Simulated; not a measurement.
# AlGaN2 (P3m1): Sn_N, q = 0, part 2 of 2

How does the lattice of AlGaN2 (P3m1) respond to Sn_N at charge 0, and which states lie at the filling edge? The model is a cell of 32 host atoms with 1 N taken out and 1 Sn put in.

Plane-wave PAW DFT, PBEsol; relaxation and single points of a defect supercell.

So far: Set-up; Geometry, PBEsol.

### Step 3. Single point on the relaxed structure

Level of this step: plane-wave PAW DFT, PBEsol; single point of a neutral defect supercell on the structure relaxed with PBEsol; PAW set soft_1.

This run also reports how far each state near the gap is spread, and the spin density at the nuclei.

q0_M1.point/input.yaml reads:

```yaml
crystal:
  checkpoint: "../q0_M1.relax.run"
  host: checkpoint
basis:
  ecutwfc: 420
  xc_grid: 2
hamiltonian:
  xc: pbesol
  pseudopotentials: { kind: paw, paw: { folder: soft_1 }, xc_functional: pbe }
kpoints:
  mp_grid: { grid: [2, 2, 2], shift: [0.5, 0.5, 0.5] }
magnetization:
  spin_polarized: true
  initial_magnetization: 1
  spin_locking: { lock_magnetization: hard }
scf:
  occupations: { method: fixed }
  max_iter: 100
output:
  forces: true
  eigenvalues: true
  charged_corrections:
    epsilon: [5.11, 5.11, 5.28]
    static_epsilon: [9.1, 9.1, 10.27]
    defect_position: [0.5, 0.5, 0.313566]
  eigenstates: { localisation: true }
  populations: true
  efg: {}
checkpoint:
  read: "../q0_M1.relax.run"
  write: "../q0_M1.point.run"
  compress: false
  write_wavefunctions: false
  write_every: 100000
```

Launch:

```bash
> dft run input.yaml --threads 4 --pin off --max-ram 15073MiB --backend cpu --events-out ev --progress --plain --runs-dir out
```

Numbers of over 12 decimals in the logs are rounded to 6 here.

The program printed:

```text
[...]
crystal.checkpoint: the structure is that of <dir>, a `relax` run, at its step 9: its result, under pbesol at a charge of 0 e; 32 atoms read, 0 with a starting moment; crystal.structure_sha256 for this input is
Sn: output.efg is read without spin–orbit coupling, which moves field gradients at and beside such atoms by some per cent and up to a factor of two; PAW files take it under magnetization.noncollinear and magnetization.spin_orbit
[...]
Crystal: 32 atoms, lattice volume = 349.598 Å³
Basis set: ecut = 420 eV, 6779 PW (Γ), exchange–correlation on 90×90×144 points (8 copies of the dense FFT grid, shifted against one another)
Bands: 141, of which v1, the nominal top of the filled ones, is band 109 counted from 1 (108 counted from 0)
Symmetry: 1 space group operations
[...]
k-points: 4 of 8 (time reversal used)
[...]
Starting moments: Σ|m| = 1 μB on 32 of 32 sites; this step starts from the density that it was given
[...]
SCF iter   1: F=—  HF=-45791.847527 eV  |F-HF|=—  |Δ(HF+E_count)|=         —  Δρ=1.71e-6 (↑1.71e-6 ↓1.65e-6)  dr2=3.63e-8  dr2_m=1.97e-10  M=1.000 μB ∫|m|=1.052 μB  β_m=0.30  ethr=5.28e-11  ⟨swp⟩=3.5  Hψ=2780  notcnv=0
[...]
SCF iter   2: F=-45791.847527 eV  HF=-45791.847527 eV  |F-HF|=5.20e-9  |Δ(HF+E_count)|=  9.68e-10  Δρ=1.27e-6 (↑1.27e-6 ↓1.23e-6)  dr2=2.07e-8  dr2_m=1.14e-10  M=1.000 μB ∫|m|=1.052 μB  ethr=1.67e-11  ⟨swp⟩=2.2  Hψ=2030  notcnv=0
SCF 1 converged in 2 iterations: F = -45791.847527 eV  dr2 = 2.07e-8
[...]
SCF converged after 2 iterations
Magnetization: 1.0000 μB (109.0000 up, 108.0000 down)
Absolute magnetization: 1.0559 μB (∫|ρ↑−ρ↓|, with the PAW one-centre terms)
[...]
Per-site moments (μB) at R_I (Å): [(-0.000605409, 0.786409), (0.020383, 0.792196), (0.00818562, 0.774061), [... 29 left out ...]
Free energy (F): -45791.847527 eV
[...]
Internal energy: -45791.847527 eV  (E = F + TS)
E sigma→0 (E₀):  -45791.847527 eV
Fermi energy:    11.620732 (↑ 11.847383, ↓ 11.311359) eV
[...]
--- Forces (eV/Å), atoms counted from 1 ---
  atom   1  Al    -0.00202254    -0.00018885     0.00103780
  atom   2  Ga     0.00051240    -0.00112187     0.00203033
  [... 1 atom left out ...]
  atom   4  N     -0.00052071     0.00125742    -0.00168854
  [... 2 atoms left out ...]
  atom   7  N      0.00003392     0.00164684    -0.00191148
  [... 2 atoms left out ...]
  atom  10  Ga    -0.00199859     0.00028511     0.00205154
  [... 1 atom left out ...]
  atom  12  N     -0.00007594     0.00055121    -0.00011696
  [... 7 atoms left out ...]
  atom  20  N     -0.00041747     0.00067892     0.00013654
  [... 4 atoms left out ...]
  atom  25  Al     0.00060685    -0.00037421     0.00014125
  atom  26  Ga     0.00192582    -0.00001054     0.00130541
  [... 1 atom left out ...]
  atom  28  Sn    -0.00072230     0.00139197     0.00038481
  atom  29  Al    -0.00032789     0.00015363    -0.00194222
  [... 3 atoms left out ...]
  max |Σ_I F_I| component: 8.53e-5 eV/Å
--- PAW observables at the nuclei: V_zz in 10²¹ V/m², potentials from the cell's mean, atoms counted from 1 ---
  [... 2 lines on atoms farther from the defect left out ...]
  atom   2  Ga V_zz =    -2.336396   η = 0.8203   by run symmetry: allowed
            electrostatic potential = -4134.604032 V   contact ρ = 191149.552296 e/Å³   contact ρ_s (e/Å³): all electrons +1.119718, valence +1.115371
  [... 2 lines on atoms farther from the defect left out ...]
  atom   4  N  V_zz =    +2.093606   η = 0.1790   by run symmetry: allowed
[...]
atom   7  N  V_zz =    +2.198124   η = 0.7259   by run symmetry: allowed
[...]
atom  10  Ga V_zz =    -1.844138   η = 0.0320   by run symmetry: allowed
[...]
atom  12  N  V_zz =    +2.269721   η = 0.6223   by run symmetry: allowed
[...]
atom  20  N  V_zz =    +2.272265   η = 0.6221   by run symmetry: allowed
[...]
atom  25  Al V_zz =    +2.250046   η = 0.0795   by run symmetry: allowed
[...]
atom  26  Ga V_zz =    -2.331197   η = 0.8215   by run symmetry: allowed
[...]
atom  28  Sn V_zz =   -22.552747   η = 0.1479   by run symmetry: allowed
[...]
atom  29  Al V_zz =    +2.018152   η = 0.1043   by run symmetry: allowed
[...]
--- Band table (eV; the first three rows and the last of 8) ---
[...]
[... further k-points left out ...]
--- Löwdin populations: 32 sites ---
  site symbol       q [e]    m [muB]
     0     Al      1.9248    -0.0041
     1     Ga     12.5284     0.0653
  [... 1 atom left out ...]
     3      N      5.7659     0.1675
  [... 2 atoms left out ...]
     6      N      5.9335     0.0113
  [... 2 atoms left out ...]
     9     Ga     12.5193     0.0862
  [... 1 atom left out ...]
    11      N      5.7893     0.0867
  [... 7 atoms left out ...]
    19      N      5.7892     0.0867
  [... 4 atoms left out ...]
    24     Al      2.0901    -0.0053
    25     Ga     12.5284     0.0652
  [... 1 atom left out ...]
    27     Sn     13.9029     0.3799
    28     Al      1.9087    -0.0023
  [... 3 atoms left out ...]
  spilling = 0.003571 (of n_electrons = 217.000000)
```

Elapsed: 11 s, on 4 threads of Intel Xeon Platinum 8375C at 2.90GHz (Ice Lake), shared host; peak memory 1.4 GiB.

From eigenstates.tsv, first k-point; energies on the run's zero. The participation number counts the atoms that a state is spread over, of 32; bands count from 0.

```csv
spin,band,energy (eV),occupation,participation,largest share on,share
down,102,8.139,1.00,19.9,N24,0.09
down,103,8.287,1.00,16.1,N4,0.14
down,104,8.369,1.00,15.8,N15,0.15
down,105,8.469,1.00,17.0,N31,0.13
down,106,10.371,1.00,7.4,Sn28,0.28
down,107,10.937,1.00,9.0,Sn28,0.27
down,108,11.394,0.00,6.7,Sn28,0.28
down,109,13.274,0.00,13.8,Ga2,0.12
down,110,14.220,0.00,26.0,Al9,0.07
down,111,14.430,0.00,28.8,N8,0.05
down,112,14.535,0.00,28.1,N8,0.06
up,103,8.215,1.00,17.0,N4,0.12
up,104,8.338,1.00,13.5,N15,0.17
up,105,8.440,1.00,16.9,N31,0.13
up,106,10.124,1.00,7.4,Sn28,0.28
up,107,10.822,1.00,8.9,Sn28,0.27
up,108,11.113,1.00,6.7,Sn28,0.29
up,109,13.235,0.00,13.7,Ga2,0.12
up,110,14.188,0.00,26.6,Al9,0.07
up,111,14.391,0.00,29.8,N8,0.05
up,112,14.501,0.00,28.3,N8,0.06
up,113,14.800,0.00,25.5,N19,0.06
```

Löwdin populations of the atoms near the centre, and their excess over far atoms of the same element, which can also hold differences between inequivalent host sites (the log counts sites from 0):

```csv
atom,distance from the centre (Å),electrons,excess
Sn28,0.33,13.903,-
Ga10,2.17,12.519,0.290
Ga2,2.18,12.528,0.299
Ga26,2.18,12.528,0.299
Al25,2.67,2.090,0.172
N12,3.14,5.789,-0.072
N4,3.14,5.766,-0.095
N20,3.15,5.789,-0.072
```

The largest moments in the atoms' spheres: N4 0.14, Sn28 0.10, N20 0.07, N12 0.07, Ga10 0.02, Ga2 0.02 μB.

Isotropic hyperfine couplings from the contact spin densities (Fermi contact term with core polarisation, no dipolar part), the largest:

```csv
atom,isotope,distance from the centre (Å),contact spin density (e/Å³),A (MHz)
Ga26,69Ga,2.18,1.12,178.5
Ga2,69Ga,2.18,1.12,178.5
Ga10,69Ga,2.17,0.771,122.9
Ga18,69Ga,3.68,-0.235,-37.5
N12,14N,3.14,0.439,21.0
N20,14N,3.15,0.439,21.0
Ga6,69Ga,4.93,0.0743,11.8
Ga30,69Ga,4.93,0.0742,11.8
Al25,27Al,2.67,-0.0532,-9.2
N4,14N,3.14,0.174,8.3
```

### Step 4. Single point

q0_M1.s1/input.yaml, as its differences from q0_M1.point/input.yaml of step 3:

```diff
@@ -6,2 +6,3 @@
   xc_grid: 2
+  ecutrho_ratio: 6
 hamiltonian:
@@ -25,8 +26,4 @@
     defect_position: [0.5, 0.5, 0.313566]
-  eigenstates: { localisation: true }
-  populations: true
-  efg: {}
 checkpoint:
-  read: "../q0_M1.relax.run"
-  write: "../q0_M1.point.run"
+  write: "../q0_M1.s1.run"
   compress: false
```

The program printed:

```text
[...]
Crystal: 32 atoms, lattice volume = 349.598 Å³
Basis set: ecut = 420 eV, 6779 PW (Γ), exchange–correlation on 108×108×180 points (8 copies of the dense FFT grid, shifted against one another)
Bands: 141, of which v1, the nominal top of the filled ones, is band 109 counted from 1 (108 counted from 0)
Symmetry: 1 space group operations
[...]
k-points: 4 of 8 (time reversal used)
[...]
Starting moments: Σ|m| = 1 μB on 32 of 32 sites
[...]
SCF iter   1: F=—  HF=-45806.820598 eV  |F-HF|=—  |Δ(HF+E_count)|=         —  Δρ=5.56e-2 (↑5.49e-2 ↓5.56e-2)  dr2=4.78e1  dr2_m=6.73e-2  M=1.000 μB ∫|m|=1.016 μB  β_m=0.30  ethr=3.10e-3  ⟨swp⟩=5.0  Hψ=3633  notcnv=0  defer=219
[...]
--- Forces (eV/Å), atoms counted from 1 ---
  atom   1  Al    -0.00202123    -0.00019726     0.00104047
  atom   2  Ga     0.00054684    -0.00099145     0.00200511
  [... 1 atom left out ...]
  atom   4  N     -0.00053977     0.00125962    -0.00167826
  [... 2 atoms left out ...]
  atom   7  N      0.00001949     0.00165467    -0.00188569
  [... 2 atoms left out ...]
  atom  10  Ga    -0.00203533     0.00030547     0.00204028
  [... 1 atom left out ...]
  atom  12  N     -0.00007497     0.00054841    -0.00010591
  [... 7 atoms left out ...]
  atom  20  N     -0.00040891     0.00067474     0.00017868
  [... 4 atoms left out ...]
  atom  25  Al     0.00061396    -0.00037685     0.00015709
  atom  26  Ga     0.00192711    -0.00002859     0.00129323
  [... 1 atom left out ...]
  atom  28  Sn    -0.00071393     0.00137843     0.00034433
  atom  29  Al    -0.00031323     0.00013894    -0.00194469
  [... 3 atoms left out ...]
  max |Σ_I F_I| component: 3.58e-5 eV/Å
--- Band table (eV; the first three rows and the last of 8) ---
[...]
[... further k-points left out ...]
[key lines of the parts left out:]
SCF converged after 12 iterations
Magnetization: 1.0000 μB (109.0000 up, 108.0000 down)
Free energy (F): -45791.847482 eV
Fermi energy:    11.620747 (↑ 11.847403, ↓ 11.311368) eV
```

It took 16 s on 4 threads; peak memory 1.5 GiB.

In the SCF lines HF is the Harris–Foulkes energy and dr2 the Hartree energy of the density residual, in eV; the loop may stop once dr2 is under the threshold and the program's other checks hold. Hψ counts applications of the Hamiltonian.

The largest moments in the atoms' spheres: N4 0.14, Sn28 0.10, N20 0.07, N12 0.07, Ga10 0.02, Ga2 0.02 μB.

### Step 5. Single point on the relaxed structure

q0_M1.s2/input.yaml, as its differences from q0_M1.s1/input.yaml of step 4:

```diff
@@ -6,3 +6,2 @@
   xc_grid: 2
-  ecutrho_ratio: 6
 hamiltonian:
@@ -19,2 +18,3 @@
   max_iter: 100
+  convergence: { dr2_threshold: 0.0001 }
 output:
@@ -27,3 +27,3 @@
 checkpoint:
-  write: "../q0_M1.s1.run"
+  write: "../q0_M1.s2.run"
   compress: false
```

The program printed:

```text
[...]
Warning: scf.convergence.dr2_threshold = 1e-4 eV is looser than this run's default, which is 1e-7 eV or tighter. The error in the forces grows as the threshold's square root, so leave the key out unless less accurate forces are enough
[...]
Crystal: 32 atoms, lattice volume = 349.598 Å³
Basis set: ecut = 420 eV, 6779 PW (Γ), exchange–correlation on 90×90×144 points (8 copies of the dense FFT grid, shifted against one another)
Bands: 141, of which v1, the nominal top of the filled ones, is band 109 counted from 1 (108 counted from 0)
Symmetry: 1 space group operations
[...]
k-points: 4 of 8 (time reversal used)
[...]
Starting moments: Σ|m| = 1 μB on 32 of 32 sites
[...]
--- Forces (eV/Å), atoms counted from 1 ---
  atom   1  Al    -0.00193387    -0.00024739     0.00152391
  atom   2  Ga     0.00065127    -0.00081818     0.00171154
  [... 1 atom left out ...]
  atom   4  N     -0.00057627     0.00128019    -0.00165147
  [... 2 atoms left out ...]
  atom   7  N      0.00001970     0.00168553    -0.00208198
  [... 2 atoms left out ...]
  atom  10  Ga    -0.00187630     0.00021969     0.00209371
  [... 1 atom left out ...]
  atom  12  N     -0.00011375     0.00050557    -0.00012668
  [... 7 atoms left out ...]
  atom  20  N     -0.00039163     0.00072896     0.00015621
  [... 4 atoms left out ...]
  atom  25  Al     0.00063136    -0.00038720     0.00065257
  atom  26  Ga     0.00182736    -0.00020066     0.00099408
  [... 1 atom left out ...]
  atom  28  Sn    -0.00079275     0.00142246    -0.00045860
  atom  29  Al    -0.00006501    -0.00000337    -0.00189045
  [... 3 atoms left out ...]
  max |Σ_I F_I| component: 3.90e-4 eV/Å
--- Band table (eV; the first three rows and the last of 8) ---
[...]
[... further k-points left out ...]
[key lines of the parts left out:]
SCF converged after 9 iterations
Magnetization: 1.0000 μB (109.0000 up, 108.0000 down)
Free energy (F): -45791.847524 eV
Fermi energy:    11.620322 (↑ 11.846989, ↓ 11.310913) eV
```

Wall time 17 s (4 threads); peak memory 1.4 GiB.

The largest moments in the atoms' spheres: N4 0.14, Sn28 0.10, N20 0.07, N12 0.07, Ga10 0.02, Ga2 0.02 μB.

### Step 6. Single point

q0_M1.s4/input.yaml, as its differences from q0_M1.s2/input.yaml of step 5:

```diff
@@ -6,2 +6,3 @@
   xc_grid: 2
+  ecutrho_ratio: 9
 hamiltonian:
@@ -18,3 +19,2 @@
   max_iter: 100
-  convergence: { dr2_threshold: 0.0001 }
 output:
@@ -27,3 +27,3 @@
 checkpoint:
-  write: "../q0_M1.s2.run"
+  write: "../q0_M1.s4.run"
   compress: false
```

The program printed:

```text
[...]
Crystal: 32 atoms, lattice volume = 349.598 Å³
Basis set: ecut = 420 eV, 6779 PW (Γ), exchange–correlation on 128×128×216 points (8 copies of the dense FFT grid, shifted against one another)
Bands: 141, of which v1, the nominal top of the filled ones, is band 109 counted from 1 (108 counted from 0)
Symmetry: 1 space group operations
[...]
k-points: 4 of 8 (time reversal used)
[...]
Starting moments: Σ|m| = 1 μB on 32 of 32 sites
[...]
SCF iter   1: F=—  HF=-45806.820628 eV  |F-HF|=—  |Δ(HF+E_count)|=         —  Δρ=5.56e-2 (↑5.49e-2 ↓5.56e-2)  dr2=4.78e1  dr2_m=6.73e-2  M=1.000 μB ∫|m|=1.016 μB  β_m=0.30  ethr=3.10e-3  ⟨swp⟩=5.0  Hψ=3633  notcnv=0  defer=219
[...]
--- Forces (eV/Å), atoms counted from 1 ---
  atom   1  Al    -0.00202129    -0.00019719     0.00104061
  atom   2  Ga     0.00054684    -0.00099137     0.00200500
  [... 1 atom left out ...]
  atom   4  N     -0.00053983     0.00125966    -0.00167810
  [... 2 atoms left out ...]
  atom   7  N      0.00001947     0.00165474    -0.00188590
  [... 2 atoms left out ...]
  atom  10  Ga    -0.00203526     0.00030544     0.00204012
  [... 1 atom left out ...]
  atom  12  N     -0.00007495     0.00054835    -0.00010577
  [... 7 atoms left out ...]
  atom  20  N     -0.00040883     0.00067476     0.00017879
  [... 4 atoms left out ...]
  atom  25  Al     0.00061396    -0.00037691     0.00015734
  atom  26  Ga     0.00192701    -0.00002864     0.00129309
  [... 1 atom left out ...]
  atom  28  Sn    -0.00071391     0.00137841     0.00034447
  atom  29  Al    -0.00031321     0.00013897    -0.00194466
  [... 3 atoms left out ...]
  max |Σ_I F_I| component: 3.54e-5 eV/Å
--- Band table (eV; the first three rows and the last of 8) ---
[...]
[... further k-points left out ...]
[key lines of the parts left out:]
SCF converged after 12 iterations
Magnetization: 1.0000 μB (109.0000 up, 108.0000 down)
Free energy (F): -45791.847455 eV
Fermi energy:    11.620747 (↑ 11.847403, ↓ 11.311368) eV
```

The job ended after 18 s (4 threads; peak memory 1.7 GiB).

The largest moments in the atoms' spheres: N4 0.14, Sn28 0.10, N20 0.07, N12 0.07, Ga10 0.02, Ga2 0.02 μB.

### Step 7. Single point

q0_M1.s5/input.yaml, as its differences from q0_M1.s4/input.yaml of step 6:

```diff
@@ -6,3 +6,3 @@
   xc_grid: 2
-  ecutrho_ratio: 9
+  precision: f64
 hamiltonian:
@@ -27,3 +27,3 @@
 checkpoint:
-  write: "../q0_M1.s4.run"
+  write: "../q0_M1.s5.run"
   compress: false
```

The program printed:

```text
[...]
Crystal: 32 atoms, lattice volume = 349.598 Å³
Basis set: ecut = 420 eV, 6779 PW (Γ), exchange–correlation on 90×90×144 points (8 copies of the dense FFT grid, shifted against one another)
Bands: 141, of which v1, the nominal top of the filled ones, is band 109 counted from 1 (108 counted from 0)
Symmetry: 1 space group operations
[...]
k-points: 4 of 8 (time reversal used)
[...]
Starting moments: Σ|m| = 1 μB on 32 of 32 sites
[...]
SCF iter   1: F=—  HF=-45806.820507 eV  |F-HF|=—  |Δ(HF+E_count)|=         —  Δρ=5.56e-2 (↑5.49e-2 ↓5.56e-2)  dr2=4.78e1  dr2_m=6.73e-2  M=1.000 μB ∫|m|=1.016 μB  β_m=0.30  ethr=3.10e-3  ⟨swp⟩=5.0  Hψ=3633  notcnv=0  defer=219
[...]
--- Forces (eV/Å), atoms counted from 1 ---
  atom   1  Al    -0.00202111    -0.00019728     0.00104332
  atom   2  Ga     0.00054697    -0.00099100     0.00200577
  [... 1 atom left out ...]
  atom   4  N     -0.00053975     0.00125960    -0.00167808
  [... 2 atoms left out ...]
  atom   7  N      0.00001935     0.00165596    -0.00188575
  [... 2 atoms left out ...]
  atom  10  Ga    -0.00203471     0.00030527     0.00204108
  [... 1 atom left out ...]
  atom  12  N     -0.00007495     0.00054842    -0.00010587
  [... 7 atoms left out ...]
  atom  20  N     -0.00040891     0.00067471     0.00017866
  [... 4 atoms left out ...]
  atom  25  Al     0.00061376    -0.00037714     0.00015753
  atom  26  Ga     0.00192668    -0.00002884     0.00129374
  [... 1 atom left out ...]
  atom  28  Sn    -0.00071410     0.00137849     0.00034355
  atom  29  Al    -0.00031331     0.00013900    -0.00194468
  [... 3 atoms left out ...]
  max |Σ_I F_I| component: 2.68e-5 eV/Å
--- Band table (eV; the first three rows and the last of 8) ---
[...]
[... further k-points left out ...]
[key lines of the parts left out:]
SCF converged after 12 iterations
Magnetization: 1.0000 μB (109.0000 up, 108.0000 down)
Free energy (F): -45791.847527 eV
Fermi energy:    11.620747 (↑ 11.847403, ↓ 11.311368) eV
```

Wall time 23 s (4 threads); peak memory 1.1 GiB; 91 s of CPU time.

The largest moments in the atoms' spheres: N4 0.14, Sn28 0.10, N20 0.07, N12 0.07, Ga10 0.02, Ga2 0.02 μB.

### Step 8. A series in smearing width

q0_M1.s0/input.yaml, as its differences from q0_M1.s5/input.yaml of step 7:

```diff
@@ -6,3 +6,2 @@
   xc_grid: 2
-  precision: f64
 hamiltonian:
@@ -17,3 +16,3 @@
 scf:
-  occupations: { method: fixed }
+  occupations: { method: fermi_dirac, width: 0.2 }
   max_iter: 100
@@ -27,3 +26,3 @@
 checkpoint:
-  write: "../q0_M1.s5.run"
+  write: "../q0_M1.s0.run"
   compress: false
```

Single points on the same structure, on Intel Xeon Platinum 8375C at 2.90GHz (Ice Lake), shared host:

```csv
setting,threads,energy less the last (eV),largest force (eV/Å),SCF cycles,time,peak memory (GiB)
0.2,4,-0.1378,0.146,11,15 s,1.4
0.05,4,0.0000,0.017,19,22 s,1.4
```

From the caveats of place-levels on the PBEsol run of this state at a 2×2×2 shifted mesh, each cut to its opening words:

- charge 0 (1 μB): its displacements don't fall off away from the defect: farther atoms stand 0.054 Å off the host's places
- charge 0 (1 μB): flagged: stability check not made

### Step 9. What came out

| Property | Result |
| --- | --- |
| charge | 0 |
| total moment | 1.00 μB, locked in the input |
| energy gained in the first finished relaxation of this state as set up | 10.23 eV, from the randomly displaced start |
| largest displacement from the ideal sites | 0.77 Å |
| neighbours of Sn28 | Ga 2.33, Ga 2.33, Ga 2.33, Al 2.35, N 2.99, N 2.99, N 3.00 Å |
| move of Sn28 off its site | 0.32 Å |
| states at the filling edge | highest filled above lowest empty |

In words: At charge 0 the cell relaxes by 10.23 eV from its start (a figure that depends in part on that start) in its first finished relaxation; after the last one (PBEsol) atoms stand up to 0.77 Å from the ideal sites. place-levels (PBEsol) holds charge 0 at 1 μB, and puts (0/−1) at 2.82 eV (with band filling) above the valence top, with a gap of 2.82 eV. The energy fell by 10.234 eV from the randomly displaced start; against the sites as typed, Al25 ends farthest off, by 0.77 Å, once the mean shift is taken out. Under PBEsol at a 2×2×2 shifted mesh, the highest filled level lies above the lowest empty one, over k-points or spin channels, which fixed occupations don't describe. Keep in mind: the images are only 6.3 Å apart; PBEsol makes the gap too small and tends to spread out bound carriers; spin–orbit coupling, which can matter with heavy atoms, is left out.

[Logs are printed without paths, hosts, clocks, repeated set-up lines and the standing remarks that a program may print on its own settings, such as how far it seeks lower states.]

[Hosts, paths, dates, database ids (printed as entryN), source tags and the programs' standing remarks are cut or masked in the printed files.]

[A defect's name tells the site on which it was built; relaxed atoms can leave that site.]

[For some hosts the program warned that the k-mesh of the response run may be too coarse for force constants and the static dielectric constant; such warnings are not shown here.]
